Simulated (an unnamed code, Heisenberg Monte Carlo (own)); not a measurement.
# KVF3: the spin model worked by hand

Task: from a short table of exchange couplings for KVF3, derive the molecular field and what follows from it.

Method: r²SCAN with U = 1.6 eV on V d; plane-wave spin-polarised DFT, collinear, default PAW files, exchange couplings from one run's states, in the unnamed code.

In doubt: couplings from runs with rigid moments are approximate, which bears on exchange couplings and what follows from them.

### 1. The starting structure

Symmetry: Pm-3m, No. 221, cubic system. Conventional cell: a = 4.131 Å, b = 4.131 Å, c = 4.131 Å, α = 90.00°, β = 90.00°, γ = 90.00°. Nearest to K lie 12 F at 2.92 Å. Nearest to V lie 6 F at 2.07 Å. Nearest to F lie 2 V at 2.07 Å and 4 K at 2.92 Å. Farther neighbours and most contacts between anions are not listed.

Structure file:

```cif
data_structure
_symmetry_space_group_name_H-M 'Pm-3m'
_symmetry_Int_Tables_number 221
_cell_length_a 4.1310
_cell_length_b 4.1310
_cell_length_c 4.1310
_cell_angle_alpha 90.000
_cell_angle_beta 90.000
_cell_angle_gamma 90.000
_cell_volume 70.50
loop_
_atom_site_label
_atom_site_type_symbol
_atom_site_symmetry_multiplicity
_atom_site_Wyckoff_symbol
_atom_site_fract_x
_atom_site_fract_y
_atom_site_fract_z
_atom_site_occupancy
K1 K 1 a 0.00000 0.00000 0.00000 1
V1 V 1 b 0.50000 0.50000 0.50000 1
F1 F 3 c 0.50000 0.50000 0.00000 1
```

### 2. The couplings

The input, input.yaml:

```yaml
crystal:
  lattice:
    - [8.262, 0.0, 0.0]
    - [4.131, 4.131, 0.0]
    - [4.131, 0.0, 4.131]
  atoms:
    - { symbol: K, position: [0.0, 0.0, 0.0] }
    - { symbol: K, position: [0.5, 0.0, 0.0] }
    - { symbol: V, position: [0.75, 0.5, 0.5], spin: 2.3 }
    - { symbol: V, position: [0.25, 0.5, 0.5], spin: -2.3 }
    - { symbol: F, position: [0.0, 0.5, 0.0] }
    - { symbol: F, position: [0.5, 0.5, 0.0] }
    - { symbol: F, position: [0.5, 0.5, 0.5] }
    - { symbol: F, position: [0.0, 0.5, 0.5] }
    - { symbol: F, position: [0.0, 0.0, 0.5] }
    - { symbol: F, position: [0.5, 0.0, 0.5] }
magnetization:
  spin_polarized: true
kpoints:
  mp_grid: { grid: [4, 8, 8] }
  band_path:
    path:
      - [0.0, 0.0, 0.0]
      - [0.0, 0.5, 0.0]
      - [0.25, 0.625, 0.25]
      - [0.75, 0.75, 0.375]
      - [0.0, 0.0, 0.0]
      - [0.5, 0.5, 0.5]
      - [0.5, 0.75, 0.25]
    npoints: 11
hamiltonian:
  xc: r2scan
  hubbard:
    sites: [{ species: V, l: d, u_eff: 1.6, starting_ns: occupation_matrices }]
    projectors: ortho-atomic
scf:
  occupations: { method: fermi_dirac, width: 0.05 }
  lower_state_search: "off"
output:
  write_bands: true
  eigenstates:
    nscf_kmesh: { grid: [4, 8, 8] }
    top_band: c86
    exchange_couplings: { magnetic: [{ species: V }], moments: rigid }
checkpoint:
  read: ground.run
```

Run with:

```bash
> dft run input.yaml --threads 4 --pin off --max-ram 8192MiB --backend cpu --events-out ev --progress --plain --runs-dir out
```

Numbers of over 12 decimals in the logs are rounded to 6 here.

The program printed:

```text
[...]
k-point 1 ↑: bands = [... 39 lower, 2.4175, 7.0931, 7.1213, 7.1213, 10.6148, 11.5606, 11.6890, 12.7093, ... 9 higher]
  k-point 2 ↑: bands = [... 39 lower, 2.4122, 7.1008, 7.1882, 7.1882, 11.2225, 11.5837, 11.9605, 12.7059, ... 9 higher]
  k-point 18 ↓: bands = [... 39 lower, 2.1408, 7.1839, 7.2057, 7.2057, 12.0625, 12.0625, 12.5487, 12.6731, ... 9 higher]
Occupation matrices written to <dir>
[key lines of the parts left out:]
SCF converged after 16 iterations
Magnetization: 0.0000 μB (43.0000 up, 43.0000 down)
Free energy (F): -13790.389487 eV
Fermi energy:    8.952461 eV
```

Elapsed: 60 s, on 4 threads of Arm Neoverse V2, shared host; peak memory 1.6 GiB.

This run about the antiferromagnetic state, at rigid moments, gave the couplings below. The convention is E = −Σ J_ij e_i·e_j over ordered pairs of unit vectors, so every pair counts twice and J > 0 favours parallel moments. The V atoms that carry the moments see the same couplings, so one of them stands for all; s is +1 for neighbours whose moment is parallel in this state and −1 for opposed ones.

```
distance (Å)  neighbours z   s  J (meV)
        4.13             6  -1    -2.93
        5.84            12  +1  0.00737
```

Shells beyond 5.84 Å are left out: from this cut on the running sum stays, over the next shells, within 2.5 % of the sum out to 10.1 Å, so closeness to the program's value is partly built in; the exercise shows the formula.

### 3. Mean-field temperature

Replace the neighbours of one spin by their thermal mean, ⟨e_j⟩ = s_j m ẑ. Since each pair enters the energy twice, the spin feels E = −h e_z with h = 2 J₀ m and J₀ = Σ z s J. A classical unit vector in this field has m = L(h/k_BT), and the Langevin function starts as L(x) ≈ x/3. A solution with m ≠ 0 first appears where 2 J₀/(3 k_BT) = 1.

| distance (Å) | z × s × J | term (meV) | running J₀ (meV) | 2 J₀/3k_B (K) |
| --- | --- | --- | --- | --- |
| 4.13 | 6 × (-1) × (-2.93) | 17.6 | 17.6 | 136 |
| 5.84 | 12 × (+1) × (0.00737) | 0.0884 | 17.7 | 137 |

With k_B = 0.08617 meV/K: T = 2 × 17.67 / (3 × 0.08617) = 137 K. The program, summing all shells, gives 137 K.

### 4. Energies of other orders

The energy of a collinear order is −Σ z s J a spin, with the signs s of that order. Summed by program over every pair out to 10.1 Å, against the free energies of self-consistent runs at a smearing of 0.05 eV (meV a magnetic atom, above «antiferro q=(1/2,1/2,1/2) +−»; q in fractions of the reciprocal vectors of the smallest cell):

| typed order | from the couplings | self-consistent | largest moment (μB) |
| --- | --- | --- | --- |
| antiferro q=(0,1/2,1/2) +− | 11.8 | 10.9 | 2.26 |
| antiferro q=(0,0,1/2) +− | 23.5 | 21.9 | 2.26 |
| ferro + | 35.1 | 32.9 | 2.27 |

### 5. Outcome

| Property | Result |
| --- | --- |
| J₀ from the table | 17.7 meV |
| mean-field temperature by hand | 137 K |
| mean-field temperature of the program | 137 K |

The table gives J₀ = 17.7 meV and a mean-field temperature of 137 K, 0.0074 % from the program's value. Summed by distance, the neighbours at 4.13 Å support the order most, with 17.6 meV. The couplings miss the energies of the other orders by up to 8 %; leaving out the last 1 Å of pairs moves the sums by under 0.01 meV. Fluctuations lower the estimate: 90.5 K by Tyablikov, 93.8 K by Monte Carlo (own code), smoothed heat-capacity peak and 102 K by its susceptibility peak, against 137 K in mean field.

What this leaves open: This exercise is set only for crystals whose listed pairs give the program's mean-field value within 4 %, so that agreement is no test of the method. Temperatures are for classical spins of fixed length. Couplings at rigid moments can miss size and sign. The cell is a database entry; whether it is the phase that this substance takes at low temperature was not checked, so the results belong to this structure alone. The program's own search for lower states was off in the run that this rests on.

[Logs and program files are shortened in this print: banners, set-up blocks, solver, clock and traceback lines can be left out without a mark of their own.]

[Logs are printed without paths, hosts, clocks, repeated set-up lines and the standing remarks that a program may print on its own settings, such as how far it seeks lower states.]

[Hosts, paths, dates, database ids (printed as entryN), source tags and the programs' standing remarks are cut or masked in the printed files.]

[Where a cell is said to come from a database of computed structures, the database is the Materials Project.]
